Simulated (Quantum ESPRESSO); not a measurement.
**CuS2 (Villamaninite): which magnetic order is lowest**

Aim: find out which collinear order of CuS2 (Villamaninite) costs least.

Program: Quantum ESPRESSO 7.5. Level of theory: PBEsol with U = 6 eV on Cu d (ortho-atomic projectors); plane waves with GBRV 1.5 PBEsol potentials, no spin-orbit coupling. Results are calculated unless marked as measured.

**1. Set-up**

Symmetry: Pa-3, No. 205, cubic system. The conventional cell has a = 5.789 Å, b = 5.789 Å, c = 5.789 Å, α = 90.00°, β = 90.00°, γ = 90.00°. Nearest to Cu lie 6 S at 2.45 Å. S has 1 S at 2.03 Å and 3 Cu at 2.45 Å nearest. Farther neighbours and most contacts between anions are not listed.

The cell comes from the Crystallography Open Database.

**2. Run 1, typed as ferro ++++**

The signs are those of the starting moments on the seeded atoms, the atoms that are given a moment.

Contents of pw.in:

```
&CONTROL
  calculation = 'scf'
  prefix = 'pwscf'
  outdir = './tmp'
  pseudo_dir = './pseudo'
  disk_io = 'nowf'
/
&SYSTEM
  ibrav = 0
  nat = 12
  ntyp = 2
  ecutwfc = 40
  ecutrho = 280
  nbnd = 81
  occupations = 'smearing'
  smearing = 'fd'
  degauss = 0.00367493
  nspin = 2
  starting_magnetization(1) = 0.0526
  starting_magnetization(2) = 0
/
&ELECTRONS
  conv_thr = 2.4d-08
  electron_maxstep = 150
  mixing_beta = 0.3
/
ATOMIC_SPECIES
Cu     63.5460 cu_pbesol_v1.2.uspp.F.UPF
S      32.0600 s_pbesol_v1.4.uspp.F.UPF
CELL_PARAMETERS angstrom
   5.7891000000    0.0000000000    0.0000000000
   0.0000000000    5.7891000000    0.0000000000
   0.0000000000    0.0000000000    5.7891000000
ATOMIC_POSITIONS crystal
Cu      0.0000000000    0.0000000000    0.0000000000
Cu      0.5000000000    0.0000000000    0.5000000000
Cu      0.5000000000    0.5000000000    0.0000000000
Cu      0.0000000000    0.5000000000    0.5000000000
S       0.3987800000    0.3987800000    0.3987800000
S       0.1012200000    0.6012200000    0.8987800000
S       0.8987800000    0.1012200000    0.6012200000
S       0.6012200000    0.8987800000    0.1012200000
S       0.6012200000    0.6012200000    0.6012200000
S       0.8987800000    0.3987800000    0.1012200000
S       0.1012200000    0.8987800000    0.3987800000
S       0.3987800000    0.1012200000    0.8987800000
K_POINTS automatic
4 4 4 0 0 0
HUBBARD {ortho-atomic}
U Cu-3d 6.0000
```

Run with:

```
OMP_NUM_THREADS=1 mpirun -n 4 pw.x -nk 4 -in pw.in > pw.out
```

What it wrote:

```text
Program PWSCF v.7.5 starts

     Message from routine setup:
     using ibrav=0 with symmetry is DISCOURAGED, use correct ibrav instead

     K-points division:     npool     =       4
     Subspace diagonalization in iterative solution of the eigenvalue problem:

     G-vector sticks info
     --------------------
     sticks:   dense  smooth     PW     G-vecs:    dense   smooth      PW
     Sum        2669    1533    437               103383    44713    7075

     Using Slab Decomposition

     bravais-lattice index     =            0
     lattice parameter (alat)  =      10.9398  a.u.
     unit-cell volume          =    1309.2716 (a.u.)^3
     number of atoms/cell      =           12
     number of atomic types    =            2
     number of electrons       =       124.00
     number of Kohn-Sham states=           81
     kinetic-energy cutoff     =      40.0000  Ry
     charge density cutoff     =     280.0000  Ry
     scf convergence threshold =      2.4E-08
     mixing beta               =       0.3000
     number of iterations used =            8  plain     mixing
     Exchange-correlation= SLA  PW   PSX  PSC
                           (   1   4  10   8   0   0   0)
     Hubbard projectors: ortho-atomic
     Hubbard parameters of DFT+U (Dudarev formulation) in eV:
     U(Cu-3d) =  6.0000

     Internal variables: lda_plus_u =T, lda_plus_u_kind = 0

     Internal variables: orbital_resolved =F, hub_pot_fix =F, apply_U = F

     celldm(1)=  10.939814  celldm(2)=   0.000000  celldm(3)=   0.000000
     celldm(4)=   0.000000  celldm(5)=   0.000000  celldm(6)=   0.000000

     crystal axes: (cart. coord. in units of alat)
               a(1) = (   1.000000   0.000000   0.000000 )
               a(2) = (   0.000000   1.000000   0.000000 )
               a(3) = (   0.000000   0.000000   1.000000 )

     reciprocal axes: (cart. coord. in units 2 pi/alat)
               b(1) = (  1.000000  0.000000  0.000000 )
               b(2) = (  0.000000  1.000000  0.000000 )
               b(3) = (  0.000000  0.000000  1.000000 )

     PseudoPot. # 1 for Cu read from file:
     cu_pbesol_v1.2.uspp.F.UPF
     Pseudo is Ultrasoft + core correction, Zval = 19.0
     Generated by new atomic code, or converted to UPF format
     Using radial grid of  867 points,  6 beta functions with:
                l(1) =   0
                l(2) =   0
                l(3) =   1
                l(4) =   1
                l(5) =   2
                l(6) =   2
     Q(r) pseudized with  8 coefficients,  rinner =    1.150   1.150   1.150
                                                       1.150   1.150

     PseudoPot. # 2 for S  read from file:
     s_pbesol_v1.4.uspp.F.UPF
     Pseudo is Ultrasoft + core correction, Zval =  6.0
     Generated by new atomic code, or converted to UPF format
     Using radial grid of  907 points,  6 beta functions with:
                l(1) =   0
                l(2) =   0
                l(3) =   1
                l(4) =   1
                l(5) =   2
                l(6) =   2
     Q(r) pseudized with  8 coefficients,  rinner =    1.300   1.300   1.300
                                                       1.300   1.300

     atomic species   valence    mass     pseudopotential
     Cu               19.00    63.54600     Cu( 1.00)
     S                 6.00    32.06000     S ( 1.00)

     Starting magnetic structure
     atomic species   magnetization
     Cu              0.053
     S               0.000

     24 Sym. Ops., with inversion, found (18 have fractional translation)

   Cartesian axes

     site n.     atom                  positions (alat units)
         1        Cu     tau(   1) = (   0.0000000   0.0000000   0.0000000  )
         2        Cu     tau(   2) = (   0.5000000   0.0000000   0.5000000  )
         3        Cu     tau(   3) = (   0.5000000   0.5000000   0.0000000  )
         4        Cu     tau(   4) = (   0.0000000   0.5000000   0.5000000  )
         5        S      tau(   5) = (   0.3987800   0.3987800   0.3987800  )
         6        S      tau(   6) = (   0.1012200   0.6012200   0.8987800  )
         7        S      tau(   7) = (   0.8987800   0.1012200   0.6012200  )
         8        S      tau(   8) = (   0.6012200   0.8987800   0.1012200  )
         9        S      tau(   9) = (   0.6012200   0.6012200   0.6012200  )
        10        S      tau(  10) = (   0.8987800   0.3987800   0.1012200  )
        11        S      tau(  11) = (   0.1012200   0.8987800   0.3987800  )
        12        S      tau(  12) = (   0.3987800   0.1012200   0.8987800  )

     number of k points=    11  Fermi-Dirac smearing, width (Ry)=  0.0037
                       cart. coord. in units 2pi/alat
        k(    1) = (   0.0000000   0.0000000   0.0000000), wk =   0.0156250
        k(    2) = (   0.0000000   0.0000000   0.2500000), wk =   0.0937500
        k(    3) = (   0.0000000   0.0000000  -0.5000000), wk =   0.0468750
        k(    4) = (   0.0000000   0.2500000   0.2500000), wk =   0.1875000
        k(    5) = (   0.0000000   0.2500000  -0.5000000), wk =   0.0937500
        [... 6 further k-points ...]

     Dense  grid:   103383 G-vectors     FFT dimensions: (  60,  60,  60)

     Smooth grid:    44713 G-vectors     FFT dimensions: (  48,  48,  48)

     Generating pointlists ...
     new r_m :   0.1748 (alat units)  1.9120 (a.u.) for type    1
     new r_m :   0.1446 (alat units)  1.5823 (a.u.) for type    2

     Initial potential from superposition of free atoms

     starting charge     119.9997, renormalised to     124.0000

     STARTING HUBBARD OCCUPATIONS:

     =================== HUBBARD OCCUPATIONS ===================
     ------------------------ ATOM    1 ------------------------
     Tr[ns(  1)] (up, down, total) =   5.00000  3.00000  8.00000
     Atomic magnetic moment for atom   1 =   2.00000
     [... lines left out ...]
     ------------------------ ATOM    2 ------------------------
     Tr[ns(  2)] (up, down, total) =   5.00000  3.00000  8.00000
     Atomic magnetic moment for atom   2 =   2.00000
     [... lines left out ...]
     ------------------------ ATOM    3 ------------------------
     Tr[ns(  3)] (up, down, total) =   5.00000  3.00000  8.00000
     Atomic magnetic moment for atom   3 =   2.00000
     [... lines left out ...]
     ------------------------ ATOM    4 ------------------------
     Tr[ns(  4)] (up, down, total) =   5.00000  3.00000  8.00000
     Atomic magnetic moment for atom   4 =   2.00000
     [... lines left out ...]
     Number of occupied Hubbard levels =   32.0000

     Atomic wfc used for Hubbard projectors are orthogonalized

     Starting wfcs are   84 randomized atomic wfcs

     Self-consistent Calculation

     iteration #  1     ecut=    40.00 Ry     beta= 0.30
     Davidson diagonalization with overlap
     ethr =  1.00E-02,  avg # of iterations =  5.5

     =================== HUBBARD OCCUPATIONS ===================
     ------------------------ ATOM    1 ------------------------
     Tr[ns(  1)] (up, down, total) =   4.87186  4.24454  9.11640
     Atomic magnetic moment for atom   1 =   0.62732
     [... lines left out ...]
     ------------------------ ATOM    2 ------------------------
     Tr[ns(  2)] (up, down, total) =   4.87186  4.24454  9.11640
     Atomic magnetic moment for atom   2 =   0.62732
     [... lines left out ...]
     ------------------------ ATOM    3 ------------------------
     Tr[ns(  3)] (up, down, total) =   4.87186  4.24454  9.11640
     Atomic magnetic moment for atom   3 =   0.62732
     [... lines left out ...]
     ------------------------ ATOM    4 ------------------------
     Tr[ns(  4)] (up, down, total) =   4.87186  4.24454  9.11640
     Atomic magnetic moment for atom   4 =   0.62732
     [... lines left out ...]
     Number of occupied Hubbard levels =   36.4656

     total energy              =   -1805.25166157 Ry
     estimated scf accuracy    <       1.63104600 Ry

     total magnetization       =     3.54 Bohr mag/cell
     absolute magnetization    =     4.02 Bohr mag/cell

     iteration #  2     ecut=    40.00 Ry     beta= 0.30
     Davidson diagonalization with overlap
     ethr =  1.32E-03,  avg # of iterations =  2.7

     total energy              =   -1805.77089869 Ry
     estimated scf accuracy    <       1.07809644 Ry

     total magnetization       =     1.04 Bohr mag/cell
     absolute magnetization    =     1.19 Bohr mag/cell

     iteration #  3     ecut=    40.00 Ry     beta= 0.30
     Davidson diagonalization with overlap
     ethr =  8.69E-04,  avg # of iterations =  1.9

     total energy              =   -1805.76850265 Ry
     estimated scf accuracy    <       0.28344075 Ry

     total magnetization       =     1.40 Bohr mag/cell
     absolute magnetization    =     1.52 Bohr mag/cell

     [... further iterations left out ...]

     iteration # 19     ecut=    40.00 Ry     beta= 0.30
     Davidson diagonalization with overlap
     ethr =  1.81E-10,  avg # of iterations =  1.0

     total energy              =   -1805.84989520 Ry
     estimated scf accuracy    <       0.00000031 Ry

     total magnetization       =     0.00 Bohr mag/cell
     absolute magnetization    =     0.00 Bohr mag/cell

     iteration # 20     ecut=    40.00 Ry     beta= 0.30
     Davidson diagonalization with overlap
     ethr =  1.81E-10,  avg # of iterations =  1.0

     total energy              =   -1805.84989493 Ry
     estimated scf accuracy    <       0.00000062 Ry

     total magnetization       =     0.00 Bohr mag/cell
     absolute magnetization    =     0.00 Bohr mag/cell

     iteration # 21     ecut=    40.00 Ry     beta= 0.30
     Davidson diagonalization with overlap
     ethr =  1.81E-10,  avg # of iterations =  3.2

     total energy              =   -1805.84989509 Ry
     estimated scf accuracy    <       0.00000032 Ry

     total magnetization       =     0.00 Bohr mag/cell
     absolute magnetization    =     0.00 Bohr mag/cell

     iteration # 22     ecut=    40.00 Ry     beta= 0.30
     Davidson diagonalization with overlap
     ethr =  1.81E-10,  avg # of iterations =  2.0

     Magnetic moment per site  (integrated on atomic sphere of radius R)
     atom   1 (R=0.175)  charge= 17.6045  magn= -0.0000
     atom   2 (R=0.175)  charge= 17.6045  magn= -0.0000
     atom   3 (R=0.175)  charge= 17.6045  magn= -0.0000
     atom   4 (R=0.175)  charge= 17.6045  magn= -0.0000
     atom   5 (R=0.145)  charge=  2.9446  magn=  0.0000
     atom   6 (R=0.145)  charge=  2.9446  magn=  0.0000
     atom   7 (R=0.145)  charge=  2.9446  magn=  0.0000
     atom   8 (R=0.145)  charge=  2.9446  magn=  0.0000
     atom   9 (R=0.145)  charge=  2.9446  magn=  0.0000
     atom  10 (R=0.145)  charge=  2.9446  magn=  0.0000
     atom  11 (R=0.145)  charge=  2.9446  magn=  0.0000
     atom  12 (R=0.145)  charge=  2.9446  magn=  0.0000

     End of self-consistent calculation

     =================== HUBBARD OCCUPATIONS ===================
     ------------------------ ATOM    1 ------------------------
     Tr[ns(  1)] (up, down, total) =   4.77226  4.77226  9.54451
     Atomic magnetic moment for atom   1 =   0.00000
     [... lines left out ...]
     ------------------------ ATOM    2 ------------------------
     Tr[ns(  2)] (up, down, total) =   4.77226  4.77226  9.54451
     Atomic magnetic moment for atom   2 =   0.00000
     [... lines left out ...]
     ------------------------ ATOM    3 ------------------------
     Tr[ns(  3)] (up, down, total) =   4.77226  4.77226  9.54451
     Atomic magnetic moment for atom   3 =   0.00000
     [... lines left out ...]
     ------------------------ ATOM    4 ------------------------
     Tr[ns(  4)] (up, down, total) =   4.77226  4.77226  9.54451
     Atomic magnetic moment for atom   4 =   0.00000
     [... lines left out ...]
     Number of occupied Hubbard levels =   38.1781

     [... lines left out ...]
     the Fermi energy is     9.1564 ev

!    total energy              =   -1805.84989513 Ry
     estimated scf accuracy    <          7.5E-09 Ry
     smearing contrib. (-TS)   =      -0.00337923 Ry
     internal energy E=F+TS    =   -1805.84651589 Ry

     The total energy is F=E-TS. E is the sum of the following terms:
     one-electron contribution =   -1493.31106685 Ry
     hartree contribution      =     806.32013245 Ry
     xc contribution           =    -220.92571980 Ry
     ewald contribution        =    -898.31099448 Ry
     Hubbard energy            =       0.38113279 Ry

     total magnetization       =     0.00 Bohr mag/cell
     absolute magnetization    =     0.00 Bohr mag/cell

     convergence has been achieved in  22 iterations

=------------------------------------------------------------------------------=
   JOB DONE.
=------------------------------------------------------------------------------=
```

Elapsed: 2 min, on 4 MPI ranks of Intel Xeon Platinum 8488C (Sapphire Rapids), shared host; peak memory 1.1 GiB; 7.8 min of CPU time.

The spin moment in the atom's sphere vanishes on all atoms.

This step gave:

| Item | Value |
| --- | --- |
| smearing term TS | 0.04598 eV |
| magnetization | 0 μB |
| absolute magnetization | 0 μB |
| final state | non-magnetic |

Valence density in the ac plane at fractional y = 0.000, with atoms of Cu within 0.2 Å of it. It is the smooth field of the valence electrons, not physical close to the nuclei.

Ten steps, logarithmic in the rise over the least value, from '_' (0 e/Å³) to '@' (59 e/Å³), each cell a mean:
```
%%++..__....::::......______--##
==::____....::::..__________..--
..______..........______________
__________......________________
__________________________......
..____________..::..____....::..
....________::++**==..__....::::
::....____..==%%@@**::__......::
::::....____--##%%++..______....
..::::..____..--==::__________..
........________..______________
......____________..____________
________________........________
::..__________....::::..______..
**==..________..::::::....__::++
@@**::____......::::....__..==%%
```
Columns run along a (5.8 Å), rows up along c (5.8 Å). Atoms in or near the plane, at fractional coordinates: Cu at (0.00, 0.00), Cu at (0.50, 0.50).

[end of part 1 of 2]

[Logs and program files are shortened in this print: banners, set-up blocks, solver, clock and traceback lines can be left out without a mark of their own.]

[Logs are printed without paths, hosts, clocks, repeated set-up lines and the standing remarks that a program may print on its own settings, such as how far it seeks lower states.]

[Hosts, paths, dates, database ids (printed as entryN), source tags and the programs' standing remarks are cut or masked in the printed files.]

[Where a cell is said to come from a database of computed structures, the database is the Materials Project.]
